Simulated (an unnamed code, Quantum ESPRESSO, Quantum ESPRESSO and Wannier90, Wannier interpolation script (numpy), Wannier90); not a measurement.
# Berry curvature and Hall response of TiAg

How large a transverse current does the Berry curvature of TiAg drive, and how does it follow the filling?

Main program and level: Quantum ESPRESSO and Wannier90; PBEsol, plane waves, spinors with spin–orbit coupling; Wannier interpolation.

## (1) The starting structure

The structure is tetragonal, space group P4/mmm (No. 123). The conventional cell has a = 2.902 Å, b = 2.902 Å, c = 4.077 Å, α = 90.00°, β = 90.00°, γ = 90.00°. Nearest to Ti lie 8 Ag at 2.89 Å and 4 Ti at 2.90 Å. Ag has 8 Ti at 2.89 Å and 4 Ag at 2.90 Å nearest. Farther neighbours are not listed.

As a file:

```cif
data_structure
_symmetry_space_group_name_H-M 'P4/mmm'
_symmetry_Int_Tables_number 123
_cell_length_a 2.9020
_cell_length_b 2.9020
_cell_length_c 4.0770
_cell_angle_alpha 90.000
_cell_angle_beta 90.000
_cell_angle_gamma 90.000
_cell_volume 34.33
loop_
_atom_site_label
_atom_site_type_symbol
_atom_site_symmetry_multiplicity
_atom_site_Wyckoff_symbol
_atom_site_fract_x
_atom_site_fract_y
_atom_site_fract_z
_atom_site_occupancy
Ti1 Ti 1 d 0.50000 0.50000 0.50000 1
Ag1 Ag 1 a 0.00000 0.00000 0.00000 1
```

The cell is taken from the Crystallography Open Database. 

## (2) SCF on spinors

Anomalous and spin Hall currents need spin–orbit coupling here, so the states are spinors from the start. The run fixes the density and the energy scale for the windows of the Wannier step. With the coupling on, the direction of the moments lowers the symmetry and decides which components may be finite.

Starting order: parallel moments, majority spin along (0.00, 0.00, 1.00).

The input, scf.in:

```
&control
  calculation = 'scf', prefix = 'w', outdir = './tmp', pseudo_dir = './pseudo'
/
&system
  ibrav = 0, nat = 2, ntyp = 2
  ecutwfc = 71
  occupations = 'smearing', smearing = 'fd', degauss = 0.003675
  nbnd = 55
  noncolin = .true., lspinorb = .true.
  starting_magnetization(1) = 0.125, angle1(1) = 0.0000, angle2(1) = 0.0000
/
&electrons
  conv_thr = 1e-09, mixing_beta = 0.4, mixing_mode = 'plain', electron_maxstep = 100
/
CELL_PARAMETERS angstrom
 2.90200000 0.00000000 0.00000000
 0.00000000 2.90200000 0.00000000
 0.00000000 0.00000000 4.07700000
ATOMIC_SPECIES
 Ti 1.0 Ti.upf
 Ag 1.0 Ag.upf
ATOMIC_POSITIONS crystal
 Ti 0.50000000 0.50000000 0.50000000
 Ag 0.00000000 0.00000000 0.00000000
K_POINTS automatic
 7 7 5 0 0 0
```

Launch:

```
$ OMP_NUM_THREADS=1 mpirun -n 2 pw.x -nk 2 -in scf.in > scf.out
```

The program printed:

```text
[excerpt: banner, timings and solver notes left out]
Program PWSCF v.7.5 starts
     bravais-lattice index     =            0
     lattice parameter (alat)  =       5.4840  a.u.
     unit-cell volume          =     231.7033 (a.u.)^3
     number of atoms/cell      =            2
     number of atomic types    =            2
     number of electrons       =        31.00
     number of Kohn-Sham states=           55
     kinetic-energy cutoff     =      71.0000  Ry
     charge density cutoff     =     284.0000  Ry
     scf convergence threshold =      1.0E-09
     mixing beta               =       0.4000
     number of iterations used =            8  plain     mixing
     Exchange-correlation= PBESOL
                           (   1   4  10   8   0   0   0)
     Noncollinear calculation with spin-orbit
     celldm(1)=   5.483985  celldm(2)=   0.000000  celldm(3)=   0.000000
     celldm(4)=   0.000000  celldm(5)=   0.000000  celldm(6)=   0.000000
     crystal axes: (cart. coord. in units of alat)
               a(1) = (   1.000000   0.000000   0.000000 )
               a(2) = (   0.000000   1.000000   0.000000 )
               a(3) = (   0.000000   0.000000   1.404893 )
     reciprocal axes: (cart. coord. in units 2 pi/alat)
               b(1) = (  1.000000  0.000000  0.000000 )
               b(2) = (  0.000000  1.000000  0.000000 )
               b(3) = (  0.000000  0.000000  0.711798 )
     PseudoPot. # 1 for Ti read from file:
     ./pseudo/Ti.upf
     Pseudo is Norm-conserving + core correction, Zval = 12.0
     Generated using ONCVPSP code by D. R. Hamann
     PseudoPot. # 2 for Ag read from file:
     ./pseudo/Ag.upf
     Pseudo is Norm-conserving + core correction, Zval = 19.0
     Generated using ONCVPSP code by D. R. Hamann
     atomic species   valence    mass     pseudopotential
     Ti               12.00     1.00000     Ti( 1.00)
     Ag               19.00     1.00000     Ag( 1.00)
     16 Sym. Ops., with inversion, found
   Cartesian axes
     site n.     atom                  positions (alat units)
         1        Ti     tau(   1) = (   0.5000000   0.5000000   0.7024466  )
         2        Ag     tau(   2) = (   0.0000000   0.0000000   0.0000000  )
     number of k points=    30  Fermi-Dirac smearing, width (Ry)=  0.0037
                       cart. coord. in units 2pi/alat
        k(    1) = (   0.0000000   0.0000000   0.0000000), wk =   0.0040816
        k(    2) = (   0.0000000   0.0000000   0.1423596), wk =   0.0081633
[... cut ...]
    12.0655  12.1306  14.4009  14.6789  16.2474  16.5228  16.6154  16.7321
    16.9392  17.0003  17.2109  17.2458  17.5305  17.9003  18.8669  19.8688
    23.5765  23.8379  25.0592  25.3380  25.4738  25.4872  25.8998  26.4603
    26.7263  27.2156  27.4020  27.5830  32.3553  32.6581  32.7035
          k = 0.4286 0.4286 0.1424 (  2329 PWs)   bands (ev):
   -76.8896 -76.8520 -43.9399 -43.9260 -41.5540 -40.8642 -38.8345 -38.8018
   -38.7956 -38.7911 -18.4067 -18.1161 -17.8827 -17.3721 -17.2975 -17.1041
     9.2983   9.3742   9.7614   9.8269  10.0259  10.1023  10.5672  10.6629
    12.0545  12.1215  14.1454  14.4416  15.0288  15.4185  15.4910  15.9201
    16.9711  17.6119  17.8204  18.2770  18.7507  18.8129  19.6403  20.3114
    22.8747  23.1054  23.8509  24.2086  25.1509  25.4676  25.7280  25.9678
    26.3103  26.3560  27.6083  28.0832  32.5288  32.8335  33.5187
          k = 0.4286 0.4286 0.2847 (  2342 PWs)   bands (ev):
   -76.8897 -76.8522 -43.9400 -43.9261 -41.5537 -40.8640 -38.8345 -38.8022
   -38.7957 -38.7915 -18.4078 -18.1206 -17.8834 -17.3742 -17.3030 -17.1047
     9.4747   9.5346   9.8995   9.9636  10.1671  10.2330  11.1646  11.2242
    12.0281  12.1005  13.6145  13.9661  14.1216  14.4975  14.6465  15.0614
    16.9603  17.6681  18.0158  19.2213  19.9598  20.3872  21.4697  21.5617
    21.8947  22.0426  22.7974  22.9895  23.7350  24.2820  25.3246  25.4367
    25.6134  25.8266  27.1001  27.5945  34.7809  35.1410  36.1509
     the Fermi energy is    15.4752 ev
!    total energy              =    -428.34342429 Ry
     estimated scf accuracy    <          8.4E-10 Ry
     smearing contrib. (-TS)   =      -0.00139409 Ry
     internal energy E=F+TS    =    -428.34203020 Ry
     The total energy is F=E-TS. E is the sum of the following terms:
     one-electron contribution =    -174.16824662 Ry
     hartree contribution      =     100.93402462 Ry
     xc contribution           =     -63.24473967 Ry
     ewald contribution        =    -291.86306853 Ry
     total magnetization       =     0.00     0.00     1.03 Bohr mag/cell
     absolute magnetization    =     1.03 Bohr mag/cell
     convergence has been achieved in  12 iterations
     XML data file, charge density, pseudopotentials, collected wavefunctions
     Called by init_run:
     Called by electrons:
     Called by c_bands:
     Called by *egterg:
     Called by h_psi:
                                        0.00s GPU  (     686 calls)
     General routines
     Parallel routines
=------------------------------------------------------------------------------=
   JOB DONE.
=------------------------------------------------------------------------------=
=------------------------------------------------------------------------------=
   JOB DONE.
=------------------------------------------------------------------------------=
```

Run time: 59 s. Hardware: 2 MPI ranks of Arm Neoverse V2, shared host.

Numbers from this step:

| Item | Value |
| --- | --- |
| Fermi energy | 15.48 eV |
| magnetization | 0, 0, 1.03 μB |
| absolute magnetization | 1.03 μB |

Spin moment in the sphere by atom:

```tsv
atom	x (μB)	y (μB)	z (μB)	size
Ti1	0.000	0.000	0.755	0.755
Ag2	0.000	0.000	0.065	0.065
```

The run ends ferromagnetic, in the typed pattern.

## (3) States along a path

A path that lies mostly off the mesh serves as the test of the interpolation.

The input, bands.in:

```
&control
  calculation = 'bands', prefix = 'w', outdir = './tmp', pseudo_dir = './pseudo', verbosity = 'low'
/
&system
  ibrav = 0, nat = 2, ntyp = 2
  ecutwfc = 71
  occupations = 'smearing', smearing = 'fd', degauss = 0.003675
  nbnd = 55
  noncolin = .true., lspinorb = .true.
  starting_magnetization(1) = 0.125, angle1(1) = 0.0000, angle2(1) = 0.0000
/
&electrons
  conv_thr = 1e-09, mixing_beta = 0.4, mixing_mode = 'plain', electron_maxstep = 100, diago_full_acc = .true.
/
CELL_PARAMETERS angstrom
 2.90200000 0.00000000 0.00000000
 0.00000000 2.90200000 0.00000000
 0.00000000 0.00000000 4.07700000
ATOMIC_SPECIES
 Ti 1.0 Ti.upf
 Ag 1.0 Ag.upf
ATOMIC_POSITIONS crystal
 Ti 0.50000000 0.50000000 0.50000000
 Ag 0.00000000 0.00000000 0.00000000
K_POINTS crystal_b
6
 0.00000000 0.00000000 0.00000000 10
 0.00000000 0.50000000 0.00000000 10
 0.50000000 0.50000000 0.00000000 10
 0.00000000 0.00000000 0.00000000 10
 0.00000000 0.00000000 0.50000000 10
 0.00000000 0.50000000 0.50000000 10
```

Launch:

```
$ OMP_NUM_THREADS=1 mpirun -n 2 pw.x -nk 2 -in bands.in > bands.out
```

The program printed:

```text
[excerpt: banner, timings and solver notes left out]
[banner, memory and clock lines left out]
     bravais-lattice index     =            0
     lattice parameter (alat)  =       5.4840  a.u.
     unit-cell volume          =     231.7033 (a.u.)^3
     number of atoms/cell      =            2
     number of atomic types    =            2
     number of electrons       =        31.00
     number of Kohn-Sham states=           55
     kinetic-energy cutoff     =      71.0000  Ry
     charge density cutoff     =     284.0000  Ry
     Exchange-correlation= PBESOL
[...]
-76.8948 -76.8573 -43.9249 -43.9113 -41.5910 -40.9000 -38.8207 -38.8112
   -38.7622 -38.7434 -18.3456 -18.1294 -17.6946 -17.3540 -17.3067 -16.8798
     9.3336   9.4620   9.5586   9.6432  10.7928  10.8356  10.8700  10.9233
    11.2517  11.2576  14.0403  14.2882  14.7867  14.9416  15.1253  15.3688
    15.7696  15.8373  17.0844  17.3958  17.5278  17.5405  18.0656  18.1520
    20.9138  21.2491  21.8797  22.6250  30.0491  30.0606  30.3701  30.3741
    32.5954  32.6565  33.2474  34.0067  34.1819  34.3980  34.5008
     XML data file, pseudopotentials, collected wavefunctions
                                        0.00s GPU  (    1001 calls)
                                        0.00s GPU  (    1001 calls)
```

Run time: 58 s. Hardware: 2 MPI ranks.

## (4) States on the Wannier mesh

This interface needs every point of a uniform mesh, without symmetry, and many empty states for the outer window.

The input, nscf.in:

```
&control
  calculation = 'nscf', prefix = 'w', outdir = './tmp', pseudo_dir = './pseudo', verbosity = 'low'
/
&system
  ibrav = 0, nat = 2, ntyp = 2
  ecutwfc = 71
  occupations = 'smearing', smearing = 'fd', degauss = 0.003675
  nbnd = 90
  noncolin = .true., lspinorb = .true.
  starting_magnetization(1) = 0.125, angle1(1) = 0.0000, angle2(1) = 0.0000
  nosym = .true., noinv = .true.
/
&electrons
  conv_thr = 1e-09, mixing_beta = 0.4, mixing_mode = 'plain', electron_maxstep = 100, diago_full_acc = .true.
/
CELL_PARAMETERS angstrom
 2.90200000 0.00000000 0.00000000
 0.00000000 2.90200000 0.00000000
 0.00000000 0.00000000 4.07700000
ATOMIC_SPECIES
 Ti 1.0 Ti.upf
 Ag 1.0 Ag.upf
ATOMIC_POSITIONS crystal
 Ti 0.50000000 0.50000000 0.50000000
 Ag 0.00000000 0.00000000 0.00000000
K_POINTS crystal
100
 0.0000000000 0.0000000000 0.0000000000 0.01000000
 0.0000000000 0.0000000000 0.2500000000 0.01000000
 0.0000000000 0.0000000000 0.5000000000 0.01000000
 ... (the rest of the uniform mesh)
```

Launch:

```
$ OMP_NUM_THREADS=1 mpirun -n 2 pw.x -nk 2 -in nscf.in > nscf.out
```

The program printed:

```text
[excerpt: banner, timings and solver notes left out]
[banner, memory and clock lines left out]
     bravais-lattice index     =            0
     lattice parameter (alat)  =       5.4840  a.u.
     unit-cell volume          =     231.7033 (a.u.)^3
     number of atoms/cell      =            2
     number of atomic types    =            2
     number of electrons       =        31.00
     number of Kohn-Sham states=           90
     kinetic-energy cutoff     =      71.0000  Ry
     charge density cutoff     =     284.0000  Ry
[...]
new r_m :   0.4111 (alat units)  2.2547 (a.u.) for type    2
     The potential is recalculated from file :
     ./tmp/w.save/charge-density
     Starting wfcs are   40 randomized atomic wfcs +   50 random wfcs
     Band Structure Calculation
     End of band structure calculation
     Number of k-points >= 100: set verbosity='high' to print the bands.
     the Fermi energy is    15.5978 ev
     (compare with:    15.4752 eV, computed in scf)
     XML data file, pseudopotentials, collected wavefunctions
                                        0.00s GPU  (    1908 calls)
                                        0.00s GPU  (    1908 calls)
```

Run time: 4 min. Hardware: 2 MPI ranks.

## (5) The interface to Wannier90

Overlaps between neighbouring points give spreads and the position operator; the spin matrices serve the spin current.

The input, pw2wan.in:

```
&inputpp
  outdir = './tmp', prefix = 'w', seedname = 'w'
  write_mmn = .true., write_amn = .true., write_spn = .true., spn_formatted = .true.
/
```

Launch:

```
$ OMP_NUM_THREADS=1 mpirun -n 2 pw2wannier90.x -in pw2wan.in > pw2wannier90.out
```

The program printed:

```text
[excerpt: banner, timings and solver notes left out]
[banner, memory and clock lines left out]
     Reading nscf_save data
     ./tmp/w.save/
     IMPORTANT: XC functional enforced from input :
     Exchange-correlation= PBESOL
                           (   1   4  10   8   0   0   0)
     Any further DFT definition will be discarded
     Please, verify this is what you really want
     Reading collected, re-writing distributed wavefunctions
      Spin CASE ( non-collinear )
  Wannier mode is: standalone
  -----------------
  *** Reading nnkp
  -----------------
[...]
0.500000    0.500000    0.702447  1  1  1    1.000000
[... cut ...]
  *** Compute  A projections
  Number of local k points =      100
  AMN calculated
  ---------------
  *** Compute  M
  ---------------
  Number of local k points =      100
  MMN calculated
  ------------------
  *** Compute  Spin
  ------------------
  Number of local k points =      100
  SPIN calculated
  *** Orbital terms are not computed
  *** SHC terms are not computed
  ----------------
  *** Write bands
  ----------------
  *** Plot info is not printed
  *** Parity info is not printed
  ------------
  *** Stop pp
  ------------
     Internal routines:
     Internal routines:
```

Wall time 54 s (2 MPI ranks).

## (6) Wannier90

The subspace is chosen for smoothness across the zone with the frozen states kept; with no localisation steps the functions are the projections of the trial orbitals on that subspace.

The input, w.win:

```
num_wann = 36
num_bands = 74
exclude_bands = 1-16
dis_win_max = 55.01
dis_froz_max = 18.48
dis_num_iter = 100
dis_conv_tol = 1e-7
dis_mix_ratio = 0.8
num_iter = 0
conv_tol = 1e-6
conv_window = 4
num_print_cycles = 50
guiding_centres = true
spinors = true
spn_formatted = true
write_u_matrices = true
begin projections
f=0.500000,0.500000,0.500000:s;p;d
f=0.000000,0.000000,0.000000:s;p;d
end projections
begin unit_cell_cart
ang
 2.90200000 0.00000000 0.00000000
 0.00000000 2.90200000 0.00000000
 0.00000000 0.00000000 4.07700000
end unit_cell_cart
begin atoms_frac
Ti 0.50000000 0.50000000 0.50000000
Ag 0.00000000 0.00000000 0.00000000
end atoms_frac
mp_grid = 5 5 4
begin kpoints
 0.0000000000 0.0000000000 0.0000000000
 0.0000000000 0.0000000000 0.2500000000
 0.0000000000 0.0000000000 0.5000000000
 ... (the rest of the uniform mesh)
end kpoints
```

Launch:

```
$ OMP_NUM_THREADS=1 mpirun -n 2 wannier90.x w > wannier90.out
```

The program printed:

```text
[excerpt: banners, tables of k-points and intermediate centres left out]
                                    SYSTEM
                                    ------
                              Lattice Vectors (Ang)
                    a_1     2.902000   0.000000   0.000000
                    a_2     0.000000   2.902000   0.000000
                    a_3     0.000000   0.000000   4.077000
                   Unit Cell Volume:      34.33488  (Ang^3)
                        Reciprocal-Space Vectors (Ang^-1)
                    b_1     2.165122   0.000000   0.000000
                    b_2     0.000000   2.165122   0.000000
                    b_3     0.000000   0.000000   1.541130
 *----------------------------------------------------------------------------*
 |   Site       Fractional Coordinate          Cartesian Coordinate (Ang)     |
 +----------------------------------------------------------------------------+
 | ti   1   0.50000   0.50000   0.50000   |    1.45100   1.45100   2.03850    |
 | ag   1   0.00000   0.00000   0.00000   |    0.00000   0.00000   0.00000    |
 *----------------------------------------------------------------------------*
                                ------------
                                K-POINT GRID
                                ------------
             Grid size =  5 x  5 x  4      Total points =  100
 *---------------------------------- MAIN ------------------------------------*
 |  Number of Wannier Functions               :                36             |
 |  Number of Objective Wannier Functions     :                36             |
 |  Number of input Bloch states              :                74             |
[... cut ...]
  WF centre and spread    4  (  1.451000,  1.451000,  2.038500 )     2.23534160
  WF centre and spread    5  (  1.451000,  1.451000,  2.038500 )     2.10191247
  WF centre and spread    6  (  1.451000,  1.451000,  2.038500 )     2.12628005
  WF centre and spread    7  (  1.451000,  1.451000,  2.038500 )     2.10191247
  WF centre and spread    8  (  1.451000,  1.451000,  2.038500 )     2.12628005
  WF centre and spread    9  (  1.451000,  1.451000,  2.038500 )     0.85489970
  WF centre and spread   10  (  1.451000,  1.451000,  2.038500 )     0.88926868
  WF centre and spread   11  (  1.451000,  1.451000,  2.038500 )     0.81467294
  WF centre and spread   12  (  1.451000,  1.451000,  2.038500 )     0.81961440
  WF centre and spread   13  (  1.451000,  1.451000,  2.038500 )     0.81467294
  WF centre and spread   14  (  1.451000,  1.451000,  2.038500 )     0.81961440
  WF centre and spread   15  (  1.451000,  1.451000,  2.038500 )     0.78894413
  WF centre and spread   16  (  1.451000,  1.451000,  2.038500 )     0.79831435
  WF centre and spread   17  (  1.451000,  1.451000,  2.038500 )     0.84635326
  WF centre and spread   18  (  1.451000,  1.451000,  2.038500 )     0.85735791
  WF centre and spread   19  (  0.000000, -0.000000,  0.000000 )     1.80438630
  WF centre and spread   20  ( -0.000000, -0.000000,  0.000000 )     1.79487100
  WF centre and spread   21  (  0.000000, -0.000000,  0.000000 )     1.88232108
  WF centre and spread   22  ( -0.000000, -0.000000,  0.000000 )     1.89732829
  WF centre and spread   23  ( -0.000000,  0.000000, -0.000000 )     1.88230001
  WF centre and spread   24  ( -0.000000,  0.000000, -0.000000 )     1.85907795
  WF centre and spread   25  (  0.000000,  0.000000,  0.000000 )     1.88230001
  WF centre and spread   26  ( -0.000000,  0.000000, -0.000000 )     1.85907795
  WF centre and spread   27  ( -0.000000,  0.000000,  0.000000 )     0.66700284
  WF centre and spread   28  (  0.000000,  0.000000,  0.000000 )     0.66613163
  WF centre and spread   29  (  0.000000, -0.000000, -0.000000 )     0.66723903
  WF centre and spread   30  ( -0.000000,  0.000000, -0.000000 )     0.66712517
  WF centre and spread   31  ( -0.000000, -0.000000,  0.000000 )     0.66723903
  WF centre and spread   32  (  0.000000, -0.000000, -0.000000 )     0.66712517
  WF centre and spread   33  ( -0.000000, -0.000000,  0.000000 )     0.65443610
  WF centre and spread   34  ( -0.000000,  0.000000, -0.000000 )     0.65336567
  WF centre and spread   35  (  0.000000,  0.000000,  0.000000 )     0.67255426
  WF centre and spread   36  ( -0.000000,  0.000000, -0.000000 )     0.67204962
  Sum of centres and spreads ( 26.118000, 26.118000, 36.693000 )    46.92820485
         Spreads (Ang^2)       Omega I      =    27.058107573
        ================       Omega D      =     0.000052750
                               Omega OD     =    19.870044522
    Final Spread (Ang^2)       Omega Total  =    46.928204846
 Writing checkpoint file w.chk... done
 *---------------------------------------------------------------------------*
 |                               PLOTTING                                    |
 *---------------------------------------------------------------------------*
 *===========================================================================*
 *===========================================================================*
 All done: wannier90 exiting
```

Numbers from this step:

```
gauge-invariant spread : 27.06 Å²
diagonal spread        : 5.28e-5 Å²
off-diagonal spread    : 19.87 Å²
total spread           : 46.93 Å²
```

(Part 1 of 3 ends here.)

[Logs and program files are shortened in this print: banners, set-up blocks, solver, clock and traceback lines can be left out without a mark of their own.]

[Logs are printed without paths, hosts, clocks, repeated set-up lines and the standing remarks that a program may print on its own settings, such as how far it seeks lower states.]

[Hosts, paths, dates, database ids (printed as entryN), source tags and the programs' standing remarks are cut or masked in the printed files.]

[Where a cell is said to come from a database of computed structures, the database is the Materials Project.]

[Lattice constants of own cells that a recipe calls measured were typed without a cited source.]
